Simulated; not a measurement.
# What other settings do to the phonons of BaS (Fm-3m)

Which inputs matter for the phonons of BaS (Fm-3m), and which break the run?

Program: an electronic-structure code. Level of theory: DFT LDA, scalar-relativistic, plane waves, PAW; PAW set soft_1. Results are calculated unless marked as measured.

Report form: the programs' logs are mostly left out.

## (1) Set-up

Symmetry: Fm-3m, No. 225, cubic system. Conventional cell: a = 6.272 Å, b = 6.272 Å, c = 6.272 Å, α = 90.00°, β = 90.00°, γ = 90.00°. Ba has 6 S at 3.14 Å nearest. S has 6 Ba at 3.14 Å nearest. Farther neighbours and most contacts between anions are not listed.

As a file:

```cif
data_structure
_symmetry_space_group_name_H-M 'P 1'
_symmetry_Int_Tables_number 1
_cell_length_a 4.4346
_cell_length_b 4.4346
_cell_length_c 4.4346
_cell_angle_alpha 60.000
_cell_angle_beta 60.000
_cell_angle_gamma 60.000
_cell_volume 61.67
loop_
_atom_site_label
_atom_site_type_symbol
_atom_site_fract_x
_atom_site_fract_y
_atom_site_fract_z
_atom_site_occupancy
Ba1 Ba 0.00000 0.00000 0.00000 1
S2 S 0.50000 0.50000 0.50000 1
```

## (2) Zone-centre response

The cell comes from relaxations at this level that are not shown. The zone centre comes first: it holds the modes that light can see, as far as symmetry allows. The response to a homogeneous field gives the Born charges and the dielectric tensor, and its change with displacement the Raman tensors.

input.yaml reads:

```yaml
crystal:
  lattice:
    - [0.0, 3.1357693427, 3.1357693427]
    - [3.1357693427, 0.0, 3.1357693427]
    - [3.1357693427, 3.1357693427, 0.0]
  atoms:
    - { symbol: Ba, position: [0.0, 0.0, 0.0] }
    - { symbol: S, position: [0.5, 0.5, 0.5] }
kpoints:
  mp_grid: { grid: [8, 8, 8] }
hamiltonian:
  xc: lda
  pseudopotentials: { kind: paw, paw: { folder: soft_1 }, xc_functional: pbe }
scf:
  occupations: { method: fixed }
output:
  eigenvalues: true
phonons:
  method: dfpt
  dielectric: true
  rigid_motions: translations
  raman: true
```

Launch:

```bash
$ dft run input.yaml --threads 4 --pin off --max-ram 10240MiB --backend cpu --events-out ev --progress --plain --runs-dir out
```

Wall time 45 s (4 threads of AMD EPYC 9R14 (Zen 4), shared host); peak memory 0.94 GiB.

Numbers from this step:

* gap on the k-mesh: 1.915 eV
* volume per atom: 30.83 Å³
* sum-rule residual before enforcement: 3.27e-4 eV/Å²
* miss of the charge sum rule: 5.75e-4 e
* estimated error of the dielectric tensor: 0.01274
* estimated error of the Born charges: 0.01090 e
* point group: m-3m
* highest optical mode at the zone centre (no LO-TO term): 151.4 cm⁻¹
* lowest optical zone-centre mode: 151.4 cm⁻¹
* mean high-frequency dielectric constant: 5.130
* largest Born charge (third of the trace): 2.630 e
* mean static dielectric constant: 14.39
* top of the zone-centre spectrum with the field: 253.6 cm⁻¹

Without the LO-TO term. Patterns of degenerate modes are one choice out of their space. Modes at Γ, with each element's share of the kinetic energy:

```tsv
mode	frequency (cm⁻¹)	symmetry	Ba %	S %
1	0.0	acoustic	81	19
2	0.0	acoustic	81	19
3	0.0	acoustic	81	19
4	151.4	T1u	19	81
5	151.4	T1u	19	81
6	151.4	T1u	19	81
```

Displacements in mode 5 (151.4 cm⁻¹), the largest set to 1:
```
Ba1 -0.23  0.00  0.00
S2   1.00  0.00  0.00
```

Before it was imposed, the acoustic sum rule was missed by 3.3e-4 eV/Å² and the charge sum rule by 5.8e-4 e. Small misses are needed for a sound result but don't prove that mesh and cutoff are converged. The lowest optical mode is real, 151 cm⁻¹.

## (3) The dispersion

Stability and thermal properties need the whole zone. Linear response on a 4×4×4 q mesh gives force constants as far as a supercell of that size would, and the tensors from the zone-centre run are typed in so that the long-range dipole term is interpolated apart.

input.yaml, the sections that differ from step 2:

```yaml
phonons:
  method: dfpt
  qmesh: [4, 4, 4]
  temperatures: { t_max: 1000, t_step: 50 }
  qpath:
    path:
      - [[0.0, 0.0, 0.0], [0.5, 0.0, 0.5], [0.625, 0.25, 0.625]]
      - [[0.375, 0.375, 0.75], [0.0, 0.0, 0.0], [0.5, 0.5, 0.5], [0.5, 0.25, 0.75], [0.5, 0.0, 0.5]]
    npoints: 10
  non_analytic_term:
    high_frequency_dielectric_tensor: [[5.1302, 0.0, 0.0], [0.0, 5.1302, 0.0], [0.0, 0.0, 5.1302]]
    born_effective_charges:
      - { species: Ba, tensor: [[2.6304, 0.0, 0.0], [0.0, 2.6304, 0.0], [0.0, 0.0, 2.6304]] }
      - { species: S, tensor: [[-2.6304, 0.0, 0.0], [0.0, -2.6304, 0.0], [0.0, 0.0, -2.6304]] }
    source: "zone-centre run at this cell"
# crystal, kpoints, hamiltonian, scf, output: as in step 2
```

Wall time 49 s (4 threads); peak memory 1.1 GiB; 3.1 min of CPU time.

This step gave:

| Quantity | Value |
| --- | --- |
| sum-rule residual before enforcement | 1.79e-5 eV/Å² |
| lowest frequency on the path | 0 cm⁻¹ |
| highest frequency on the path or at a solved wavevector | 253.6 cm⁻¹ |
| mean frequency | 133.5 cm⁻¹ |
| Debye temperature (second moment) | 268 K |
| logarithmic mean frequency | 120.9 cm⁻¹ |
| lowest mode on the q mesh (acoustic modes at Γ apart) | 45.4 cm⁻¹ |
| zero-point energy per atom | 24.82 meV |
| heat capacity at 300 K | 23.98 J/(mol atoms K) |
| vibrational entropy at 300 K | 39.03 J/(mol atoms K) |
| edges of the widest gap between branches, on path and mesh | 137.1, 151.4 cm⁻¹ |

Frequencies (cm⁻¹) solved at each irreducible wavevector; negative means imaginary. Frequencies by wavevector, by row:

```tsv
q in reciprocal lattice units	star	mode 1	mode 2	mode 3	mode 4	mode 5	mode 6
0 0 0	1	0	0	0	151.4	151.4	151.4
0 0 0.25	8	57.4	57.4	89	163.5	163.5	244.5
0 0 -0.5	4	77.8	77.8	137.1	173.5	173.5	228.1
0 0.25 0.25	6	45.4	45.4	103.6	159.8	159.8	221.2
0 0.25 -0.5	24	72.6	85.9	112.6	166.6	173.3	205
0 0.25 -0.25	12	70.9	78	118	169.9	170.8	219.9
0 -0.5 -0.5	3	62.9	62.9	105.5	160.3	160.3	177.9
0.25 -0.5 -0.25	6	88.3	88.3	97.7	172.8	172.8	186.9
```

Symmetry leaves 8 wavevectors to solve. The lowest mode among them, the acoustic zeros apart, lies at q = (0, 0.25, 0.25) and is real, 45.4 cm⁻¹.

## (4) Test: finite displacements in a 3×3×3 supercell

The change under test: finite displacements in a 3×3×3 supercell. Against the base run the input also has no typed dielectric and Born tensors and a cap on SCF iterations.

This step: DFT LDA, scalar-relativistic, plane waves, PAW.

input.yaml, the sections that differ from step 3:

```yaml
scf:
  occupations: { method: fixed }
  max_iter: 70
phonons:
  method: fd
  supercell: [3, 3, 3]
  temperatures: { t_max: 1000, t_step: 50 }
  qpath:
    path:
      - [[0.0, 0.0, 0.0], [0.5, 0.0, 0.5], [0.625, 0.25, 0.625]]
      - [[0.375, 0.375, 0.75], [0.0, 0.0, 0.0], [0.5, 0.5, 0.5], [0.5, 0.25, 0.75], [0.5, 0.0, 0.5]]
    npoints: 10
# crystal, kpoints, hamiltonian, output: as in step 3
```

Wall time 0.04 s (4 threads); peak memory 0.047 GiB.

The input was rejected at the start.

The program's message: “Error: 3 input errors — fix all and re-run
  1. invalid value for `phonons.supercell`: axis 0: the count 3 must divide kpoints.mp_grid.grid dimension 8 — the displaced supercells solve the k-mesh fold …”

The fault put into the input: a supercell that doesn't divide the k mesh.

## (5) Test: a typed displacement of 0.08 Å

The change under test: a typed displacement of 0.08 Å. A short step drowns in force noise and a long one picks up anharmonic terms. Against the base run the input also has finite displacements, to which this key belongs, in place of linear response, in a 2×2×2 supercell and no typed dielectric and Born tensors.

This step: DFT LDA, scalar-relativistic, plane waves, PAW; PAW set soft_1.

input.yaml: that of step 4 with these lines changed.

```diff
@@ -15,3 +15,2 @@
   occupations: { method: fixed }
-  max_iter: 70
 output:
@@ -20,3 +19,3 @@
   method: fd
-  supercell: [3, 3, 3]
+  supercell: [2, 2, 2]
   temperatures: { t_max: 1000, t_step: 50 }
@@ -27 +26,2 @@
     npoints: 10
+  amplitude: 0.08
```

Elapsed: 40 s, on 4 threads; peak memory 1.4 GiB.

This step gave:

```
atoms in the supercell                                  : 16
sum-rule residual before enforcement                    : 2.43e-4 eV/Å²
miss of the charge sum rule                             : 3.18e-5 e
highest frequency on the path or at a solved wavevector : 253.8 cm⁻¹
mean frequency                                          : 133.3 cm⁻¹
Debye temperature (second moment)                       : 267 K
logarithmic mean frequency                              : 121.5 cm⁻¹
highest optical mode at the zone centre (no LO-TO term) : 151.5 cm⁻¹
lowest optical zone-centre mode                         : 151.5 cm⁻¹
mean high-frequency dielectric constant                 : 5.124
largest Born charge (third of the trace)                : 2.631 e
top of the zone-centre spectrum with the field          : 253.8 cm⁻¹
zero-point energy per atom                              : 24.78 meV
heat capacity at 300 K                                  : 23.99 J/(mol atoms K)
vibrational entropy at 300 K                            : 38.90 J/(mol atoms K)
```

Without the LO-TO term. Patterns of degenerate modes are one choice out of their space. Modes at Γ, with each element's share of the kinetic energy:

```tsv
mode	frequency (cm⁻¹)	symmetry	Ba %	S %
1	0.0	acoustic	81	19
2	0.0	acoustic	81	19
3	0.0	acoustic	81	19
4	151.5	T1u	19	81
5	151.5	T1u	19	81
6	151.5	T1u	19	81
```

With finite displacements and a typed displacement of 0.08 Å in place of linear response, the modes at Γ move by up to 0.1 cm⁻¹. The program judged the typed step too long and went on with 0.02 Å, as its log says.

## (6) Test: coarser exchange-correlation grid

The change under test: coarser exchange-correlation grid. A coarse grid for exchange and correlation breaks translation symmetry slightly, which shows in the acoustic modes. Against the base run the input also has a 2×2×2 q mesh and its own field response in place of the typed tensors.

input.yaml: that of step 5 with these lines changed.

```diff
@@ -18,4 +18,6 @@
 phonons:
-  method: fd
-  supercell: [2, 2, 2]
+  method: dfpt
+  dielectric: true
+  rigid_motions: translations
+  qmesh: [2, 2, 2]
   temperatures: { t_max: 1000, t_step: 50 }
@@ -26,2 +28,3 @@
     npoints: 10
-  amplitude: 0.08
+basis:
+  xc_grid: 1
```

Wall time 15 s (4 threads); peak memory 0.7 GiB.

Numbers from this step:

```yaml
sum_rule_residual_before_enforcement: 3.23e-4 eV/Å²
miss_of_the_charge_sum_rule: 0.001400 e
estimated_error_of_the_dielectric_tensor: 0.01336
estimated_error_of_the_born_charges: 0.01152 e
highest_frequency_on_the_path_or_at_a_solved_wavevector: 253.6 cm⁻¹
mean_frequency: 133.2 cm⁻¹
logarithmic_mean_frequency: 121.4 cm⁻¹
highest_optical_mode_at_the_zone_centre_no_lo_to_term: 151.4 cm⁻¹
lowest_optical_zone_centre_mode: 151.4 cm⁻¹
mean_high_frequency_dielectric_constant: 5.130
mean_static_dielectric_constant: 14.40
top_of_the_zone_centre_spectrum_with_the_field: 253.7 cm⁻¹
lowest_mode_on_the_q_mesh_acoustic_modes_at_gamma_apart: 62.91 cm⁻¹
zero_point_energy_per_atom: 24.77 meV
vibrational_entropy_at_300_k: 38.91 J/(mol atoms K)
```

Frequencies (cm⁻¹) solved at each irreducible wavevector; negative means imaginary. Frequencies by wavevector, by row:

```tsv
q in reciprocal lattice units	star	mode 1	mode 2	mode 3	mode 4	mode 5	mode 6
0 0 0	1	0	0	0	151.4	151.4	151.4
0 0 -0.5	4	77.8	77.8	137.1	173.5	173.5	228.1
0 -0.5 -0.5	3	62.9	62.9	105.5	160.3	160.3	177.9
```

Without the LO-TO term. Patterns of degenerate modes are one choice out of their space. Modes at Γ, with each element's share of the kinetic energy:

```tsv
mode	frequency (cm⁻¹)	symmetry	Ba %	S %
1	0.0	acoustic	81	19
2	0.0	acoustic	81	19
3	0.0	acoustic	81	19
4	151.4	T1u	19	81
5	151.4	T1u	19	81
6	151.4	T1u	19	81
```

With coarser exchange-correlation grid the modes at Γ move by less than 0.1 cm⁻¹.

## (7) Test: Gaussian smearing 0.3 eV

The change under test: Gaussian smearing 0.3 eV. Smearing changes how the states near the Fermi level or the gap screen a displacement. Against the base run the input also has a 2×2×2 q mesh and no typed dielectric and Born tensors.

input.yaml: that of step 6 with these lines changed.

```diff
@@ -14,3 +14,3 @@
 scf:
-  occupations: { method: fixed }
+  occupations: { method: gaussian, width: 0.3 }
 output:
@@ -19,4 +19,2 @@
   method: dfpt
-  dielectric: true
-  rigid_motions: translations
   qmesh: [2, 2, 2]
@@ -28,3 +26 @@
     npoints: 10
-basis:
-  xc_grid: 1
```

It took 11 s on 4 threads; peak memory 0.7 GiB.

This step gave:

```
sum-rule residual before enforcement                    : 1.03e-5 eV/Å²
miss of the charge sum rule                             : 3.14e-5 e
highest frequency on the path or at a solved wavevector : 253.8 cm⁻¹
mean high-frequency dielectric constant                 : 5.124
top of the zone-centre spectrum with the field          : 253.8 cm⁻¹
```

Frequencies (cm⁻¹) solved at each irreducible wavevector; negative means imaginary. Frequencies by wavevector, by row:

```tsv
q in reciprocal lattice units	star	mode 1	mode 2	mode 3	mode 4	mode 5	mode 6
0 0 0	1	0	0	0	151.4	151.4	151.4
0 0 -0.5	4	77.8	77.8	137.1	173.5	173.5	228.1
0 -0.5 -0.5	3	62.9	62.9	105.5	160.3	160.3	177.9
```

Without the LO-TO term. Patterns of degenerate modes are one choice out of their space. Modes at Γ, with each element's share of the kinetic energy:

```tsv
mode	frequency (cm⁻¹)	symmetry	Ba %	S %
1	0.0	acoustic	81	19
2	0.0	acoustic	81	19
3	0.0	acoustic	81	19
4	151.4	T1u	19	81
5	151.4	T1u	19	81
6	151.4	T1u	19	81
```

With Gaussian smearing 0.3 eV the modes at Γ move by less than 0.1 cm⁻¹.

## (8) Results

| Property | Result |
| --- | --- |
| highest optical mode at the zone centre (no LO-TO term), base | 151 cm⁻¹ |
| lowest optical zone-centre mode, base | 151 cm⁻¹ |
| highest optical mode at the zone centre (no LO-TO term), a typed displacement of 0.08 Å | 152 cm⁻¹ |
| lowest optical zone-centre mode, a typed displacement of 0.08 Å | 152 cm⁻¹ |
| highest optical mode at the zone centre (no LO-TO term), coarser exchange-correlation grid | 151 cm⁻¹ |
| lowest optical zone-centre mode, coarser exchange-correlation grid | 151 cm⁻¹ |
| highest optical mode at the zone centre (no LO-TO term), Gaussian smearing 0.3 eV | 151 cm⁻¹ |
| lowest optical zone-centre mode, Gaussian smearing 0.3 eV | 151 cm⁻¹ |

In words: With finite displacements in a 3×3×3 supercell the run was refused at the start: a supercell that doesn't divide the k mesh. With finite displacements and a typed displacement of 0.08 Å in place of linear response, the modes at Γ move by up to 0.1 cm⁻¹. The program judged the typed step too long and went on with 0.02 Å, as its log says. With coarser exchange-correlation grid the modes at Γ move by less than 0.1 cm⁻¹. With Gaussian smearing 0.3 eV the modes at Γ move by less than 0.1 cm⁻¹. Spin-orbit coupling is left out, which can matter for the heavy elements here. The PAW files were made for PBE and serve the other functionals too. These are harmonic frequencies at zero temperature: anharmonic shifts, linewidths and thermal expansion are left out.

[Logs are printed without paths, hosts, clocks, repeated set-up lines and the standing remarks that a program may print on its own settings, such as how far it seeks lower states.]

[Hosts, paths, dates, database ids (printed as entryN), source tags and the programs' standing remarks are cut or masked in the printed files.]
